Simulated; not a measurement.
# Calculated records

```cif
data_snse
_symmetry_space_group_name_H-M 'Fm-3m'
_symmetry_Int_Tables_number 225
_cell_length_a 5.8925
_cell_length_b 5.8925
_cell_length_c 5.8925
_cell_angle_alpha 90.000
_cell_angle_beta 90.000
_cell_angle_gamma 90.000
_cell_volume 204.60
loop_
_atom_site_label
_atom_site_type_symbol
_atom_site_symmetry_multiplicity
_atom_site_Wyckoff_symbol
_atom_site_fract_x
_atom_site_fract_y
_atom_site_fract_z
_atom_site_occupancy
Sn1 Sn 4 a 0.00000 0.00000 0.00000 1
Se1 Se 4 b 0.50000 0.00000 0.00000 1
_calc_subject 'SnSe (Fm-3m): the cell at rest'
_calc_method 'DFT LDA, scalar-relativistic, plane waves, PAW'
_calc_program 'unnamed code'
_calc_settings_of_one_run 'cutoff 420 eV, 8×8×8 k-mesh, fixed occupations'
_calc_cost '3 runs, 4.3 s in all on 4 threads of Arm Neoverse V2, shared host (the runs of this entry)'
_calc_notes 'Spin-orbit coupling is left out, which can matter for the heavy elements here.'
_calc_space_group_after_relaxation_within_0p01_a 'Fm-3m'
_calc_lattice_constant_a '5.893 Å'
_calc_lattice_constant_b '5.893 Å'
_calc_lattice_constant_c '5.893 Å'
_calc_volume_per_atom '25.6 Å³'
_calc_gap_on_the_k_mesh '0.777 eV'
```

[Logs are printed without paths, hosts, clocks, repeated set-up lines and the standing remarks that a program may print on its own settings, such as how far it seeks lower states.]

[Hosts, paths, dates, database ids (printed as entryN), source tags and the programs' standing remarks are cut or masked in the printed files.]
